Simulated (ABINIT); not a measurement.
# A GW chain in ABINIT: In2S3 (R-3c), part 3 of 3

Aim: the G0W0 gap of In2S3 (R-3c) on PBEsol, step by step.

ABINIT 10.8.3; PBEsol and many-body steps on it, plane waves. Known limits of the many-body steps: not at the basis limit; mesh may overstate the screening; no spin-orbit coupling; coarse k mesh.

So far. Step 4 (Empty states on the mesh, 2×2×2 mesh, 557 bands): On this mesh the gap is 0.622 eV. The earlier step found 0.481 eV, so this mesh misses an edge. Step 5 (Screening, 2×2×2 mesh, 507 bands, screening to 149.7 eV): Local fields lower ε∞ by 5 %. On a Γ-centred mesh this coarse the value itself is usually too large, while a short band sum pulls it down.

## (6) Self-energy, 2×2×2 mesh, 507 bands, screening to 149.7 eV

The self-energy is evaluated for the states that the input lists, and the levels follow from it, in one-shot runs by the linearised quasiparticle equation.

This step: G0W0 on PBEsol, plane waves, norm-conserving pseudopotentials.

run.abi

```
acell 3*1.0 Angstrom
rprim 
  3.280500000020 1.893997558088 5.856666666700
  -3.280500000020 1.893997558088 5.856666666700
  0.000000000000 -3.787995116177 5.856666666700
ntypat 2
znucl 49 16
natom 10
typat 1 1 1 1 2 2 2 2 2 2
xred 
  0.355000000000 0.355000000000 0.355000000000
  0.145000000000 0.145000000000 0.145000000000
  0.645000000000 0.645000000000 0.645000000000
  0.855000000000 0.855000000000 0.855000000000
  0.560000000000 0.940000000000 0.250000000000
  0.250000000000 0.560000000000 0.940000000000
  0.940000000000 0.250000000000 0.560000000000
  0.440000000000 0.060000000000 0.750000000000
  0.750000000000 0.440000000000 0.060000000000
  0.060000000000 0.750000000000 0.440000000000
pp_dirpath "pseudos"
pseudos "In.upf, S.upf"
ecut 33
ngkpt 2 2 2
nshiftk 1
shiftk 0 0 0
kptopt 1
chksymbreak 0
istwfk *1
occopt 1
irdwfk 1
optdriver 4
nband 507
gwcalctyp 0
ecutsigx 33
symsigma 1
nkptgw 4
kptgw 
  0.5000000000 0.0000000000 0.0000000000
  0.0000000000 0.0000000000 0.0000000000
  0.5000000000 0.5000000000 0.0000000000
  0.5000000000 0.5000000000 0.5000000000
bdgw 
  59 62
  59 62
  59 62
  57 62
ecuteps 5.5
irdscr 1
ppmodel 1
indata_prefix "in"
outdata_prefix "out"
tmpdata_prefix "tmp"
```

Started as:

```bash
> OMP_NUM_THREADS=1 mpirun -n 4 abinit run.abi > log
```

Numbers of over 12 decimals in the logs are rounded to 6 here.

The program printed:

```text
.Version 10.8.3 of ABINIT. v10.8.2 released Aug 2026.

 Symmetries : space group R-3 c (#167); Bravais hR (rhombohedral)
[... echo of the input left out ...]
== DATASET  1 ==================================================================
-   mpi_nproc: 4, omp_nthreads: 1 (-1 if OMP is not activated)

--- !DatasetInfo
iteration_state: {dtset: 1, }
dimensions: {natom: 10, nkpt: 4, mband: 507, nsppol: 1, nspinor: 1, nspden: 1, mpw: 13350, }
cutoff_energies: {ecut:  33.0, pawecutdg:  -1.0, }
electrons: {nelect:   1.20000000E+02, charge:   0.00000000E+00, occopt:   1.00000000E+00, tsmear:   1.00000000E-02, }

 SIGMA: Calculation of the GW corrections

 Based on a program developped by R.W. Godby, V. Olevano, G. Onida, and L. Reining.
 Incorporated in ABINIT by V. Olevano, G.-M. Rignanese, and M. Torrent.
.Using double precision arithmetic ; gwpc =  8

[... cell and pseudopotentials left out ...]
--------------------------------------------------------------------------------

 ==== K-mesh for the wavefunctions ====
 Number of points in the irreducible wedge :     4
[... list of points left out ...]
 Together with 12 symmetry operations and time-reversal symmetry
 yields     8 points in the full Brillouin Zone.

 ==== Q-mesh for screening function ====
 Number of points in the irreducible wedge :     4
[... list of points left out ...]
 Together with 12 symmetry operations and time-reversal symmetry
 yields     8 points in the full Brillouin Zone.

 vcoul_init : cutoff-mode = AUXILIARY_FUNCTION
 q-points for optical limit:   1
     1)      0.000010    0.000020    0.000030
 setmesh: FFT mesh size selected  =    72x   72x   72
          total number of points  =       373248

 Number of electrons calculated from density =  120.0000; Expected =  120.0000
 average of density, n =  0.081445
 r_s =    1.4311
 omega_plasma =   27.5288 [eV]

 === KS Band Gaps ===
  >>>> For spin  1
   Minimum direct gap =   0.6976 [eV], located at k-point      :   0.0000  0.0000  0.0000
   Fundamental gap    =   0.6219 [eV], Top of valence bands at :   0.5000  0.0000  0.0000
                                       Bottom of conduction at :   0.0000  0.0000  0.0000
 SIGMA fundamental parameters:
 PLASMON POLE MODEL  1
 number of plane-waves for SigmaX                13277
 number of plane-waves for SigmaC and W            917
 number of plane-waves for wavefunctions         13277
 number of bands                                   507
 number of independent spin polarizations            1
 number of spinorial components                      1
 number of k-points in IBZ                           4
 number of q-points in IBZ                           4
 number of symmetry operations                      12
 number of k-points in BZ                            8
 number of q-points in BZ                            8
 number of frequencies for dSigma/dE                 9
 frequency step for dSigma/dE [eV]                0.25
 number of omega for Sigma on real axis              0
 max omega for Sigma on real axis  [eV]           0.00
 zcut for avoiding poles [eV]                     0.10

 EPSILON^-1 parameters (SCR file):
 dimension of the eps^-1 matrix on file            917
 dimension of the eps^-1 matrix used               917
 number of plane-waves for wavefunctions         13277
 number of bands                                   507
 number of q-points in IBZ                           4
 number of frequencies                               2
 number of real frequencies                          1
 number of imag frequencies                          1

 matrix elements of self-energy operator (all in [eV])

 Perturbative Calculation

--- !SelfEnergy_ee
iteration_state: {dtset: 1, }
kpoint     : [   0.500,    0.000,    0.000, ]
spin       : 1
KS_gap     :    2.403
QP_gap     :    3.171
Delta_QP_KS:    0.768
data: !SigmaeeData |
     Band     E0 <VxcDFT>   SigX SigC(E0)      Z dSigC/dE  Sig(E)    E-E0       E
       59   4.609 -13.432 -15.824   1.920   0.773  -0.294 -13.797  -0.365   4.244
       60   4.609 -13.432 -15.824   1.920   0.773  -0.294 -13.797  -0.365   4.244
       61   7.012 -12.716  -8.745  -3.465   0.797  -0.255 -12.313   0.403   7.415
       62   7.012 -12.716  -8.745  -3.465   0.797  -0.255 -12.313   0.403   7.415

--- !SelfEnergy_ee
iteration_state: {dtset: 1, }
kpoint     : [   0.000,    0.000,    0.000, ]
spin       : 1
KS_gap     :    0.698
QP_gap     :    1.619
Delta_QP_KS:    0.922
data: !SigmaeeData |
     Band     E0 <VxcDFT>   SigX SigC(E0)      Z dSigC/dE  Sig(E)    E-E0       E
       59   4.533 -13.218 -15.668   1.970   0.771  -0.297 -13.588  -0.370   4.163
       60   4.533 -13.218 -15.668   1.970   0.771  -0.297 -13.588  -0.370   4.163
       61   5.231 -13.694  -9.497  -3.508   0.801  -0.249 -13.143   0.551   5.782
       62   6.999 -12.982  -9.267  -3.266   0.790  -0.265 -12.627   0.354   7.353

--- !SelfEnergy_ee
iteration_state: {dtset: 1, }
kpoint     : [   0.500,    0.500,    0.000, ]
spin       : 1
KS_gap     :    2.759
QP_gap     :    3.516
Delta_QP_KS:    0.757
data: !SigmaeeData |
     Band     E0 <VxcDFT>   SigX SigC(E0)      Z dSigC/dE  Sig(E)    E-E0       E
       59   4.558 -13.662 -16.033   1.917   0.773  -0.294 -14.013  -0.351   4.207
       60   4.589 -13.557 -16.016   1.974   0.773  -0.294 -13.931  -0.375   4.214
[...]
--- !SelfEnergy_ee
iteration_state: {dtset: 1, }
kpoint     : [   0.500,    0.500,    0.500, ]
spin       : 1
KS_gap     :    2.360
QP_gap     :    3.173
Delta_QP_KS:    0.813
data: !SigmaeeData |
     Band     E0 <VxcDFT>   SigX SigC(E0)      Z dSigC/dE  Sig(E)    E-E0       E
[...]
58   4.435 -13.500 -15.994   2.010   0.772  -0.295 -13.873  -0.374   4.062
       59   4.435 -13.500 -15.994   2.010   0.772  -0.295 -13.873  -0.374   4.062
       60   4.435 -13.500 -15.994   2.010   0.772  -0.295 -13.873  -0.374   4.062
       61   6.795 -12.821  -8.844  -3.426   0.798  -0.253 -12.382   0.439   7.234
       62   6.795 -12.821  -8.844  -3.426   0.798  -0.253 -12.382   0.439   7.234

 New Fermi energy :        1.877109E-01 Ha ,    5.107874E+00 eV

 === QP Band Gaps ===
  >>>> For spin  1
   Minimum direct gap =   1.6194 [eV], located at k-point      :   0.0000  0.0000  0.0000
   Fundamental gap    =   1.5381 [eV], Top of valence bands at :   0.5000  0.0000  0.0000
                                       Bottom of conduction at :   0.0000  0.0000  0.0000

== END DATASET(S) ==============================================================
================================================================================

 -outvars: echo values of variables after computation  --------
           etotal      0.0000000000E+00
            nband         507
             nkpt           4
          spgroup         167
 [... the other variables as echoed above ...]

 Calculation completed.
```

Run time: 6.1 min. Hardware: 4 MPI ranks of Arm Neoverse V2, shared host; peak memory 5.3 GiB.

Numbers from this step:

```yaml
g0w0_gap_on_the_mesh: 1.538 eV
starting_gap_on_the_mesh: 0.6218 eV
k_of_the_valence_top: 0.5, 0, 0
k_of_the_conduction_bottom: 0, 0, 0
z_at_the_valence_top: 0.773
z_at_the_conduction_bottom: 0.801
least_direct_g0w0_gap_on_the_computed_points: 1.619 eV
```

The gap on the mesh goes from 0.62 eV to 1.54 eV, a correction of +0.92 eV. The start differs from the 0.48 eV found before because the two sample other k points.

Limits: finite bands, cutoff and mesh; no spin-orbit coupling; coarse k mesh. v1 is the top filled band, c1 the lowest empty one. The levels before and after the correction (eV, zero at the valence-band top of each column):

```csv
,conduction bottom,valence top
Kohn-Sham,0.62,0.00
G0W0,1.54,0.00
```

```csv
,level,energy (eV)
Kohn-Sham,(0.5 0 0) v2-v1,0.000
Kohn-Sham,(0.5 0 0) c1-c2,2.403
Kohn-Sham,Γ v2-v1,-0.076
Kohn-Sham,Γ c1,0.622
Kohn-Sham,Γ c2,2.390
G0W0,(0.5 0 0) v2-v1,0.000
G0W0,(0.5 0 0) c1-c2,3.171
G0W0,Γ v2-v1,-0.081
G0W0,Γ c1,1.538
G0W0,Γ c2,3.109
```

## (7) Where the time went

Times are wall times on 4 MPI ranks of Arm Neoverse V2, shared host, good to a factor of about two.

```csv
step,time,share,memory (GiB)
ground state,3.9 min,11 %,0.77
bands along the symmetry lines,2.4 min,7 %,0.78
empty states on the mesh,9.4 min,27 %,1.1
screening,14 min,38 %,6.1
self-energy,6.1 min,17 %,5.3
```

## (8) Summary of results

- PBEsol gap: 0.47 eV, indirect
- G0W0 gap on the mesh: 1.54 eV
- G0W0 gap over the zone (rigid shift): 1.38 eV
- GW settings: 2×2×2 mesh, 507 bands, screening to 149.7 eV, Godby-Needs plasmon pole
- known limits: not at the basis limit; mesh may overstate the screening; no spin-orbit coupling; coarse k mesh

In words: G0W0 moves the gap on the mesh from 0.62 eV to 1.54 eV (+0.92 eV), with Z of 0.77 and 0.80 at the edges. The mesh misses the band edges by 0.15 eV in all; a rigid shift gives 1.38 eV for the zone. Local fields lower the RPA ε∞ on this mesh from 43.62 to 41.51; a Γ-centred mesh this coarse tends to raise both, most where the direct gap is narrow, while a short band sum lowers them. Bands and cutoff are finite, so the gap is not at the basis limit. The miss can reach some tenths of an eV and take either sign; the mesh is an error of its own. A denser mesh or path gives a starting gap of 0.47 eV: the GW mesh misses a band edge, so its gaps are not the fundamental one. The 2×2×2 mesh is coarse for this cell, which bears on the long-range parts of exchange and screening. The RPA ε∞ on this mesh reaches over 25; with a narrow direct gap a coarse mesh can overstate it, and the correction is then too small. The many-body steps are scalar-relativistic: spin-orbit coupling is not in them.

[Paths, hosts, dates, memory and timing lines, banners, echoed tables and standing remarks are left out of the program output.]

[Logs are printed without paths, hosts, clocks, repeated set-up lines and the standing remarks that a program may print on its own settings, such as how far it seeks lower states.]

[Runs of the session that timed out or met a known fault of the program may be left out.]

[Hosts, paths, dates, database ids (printed as entryN), source tags and the programs' standing remarks are cut or masked in the printed files.]

[G0W0 gaps are taken among the corrected bands and points alone; a level outside them can change the order at an edge.]

[Where the unnamed code stands beside ABINIT at settings called matched, ABINIT's density can come from a denser mesh and the files from another edition; pairs whose starting gaps differed by over 0.03 eV were left out, so agreement reads better than it is.]
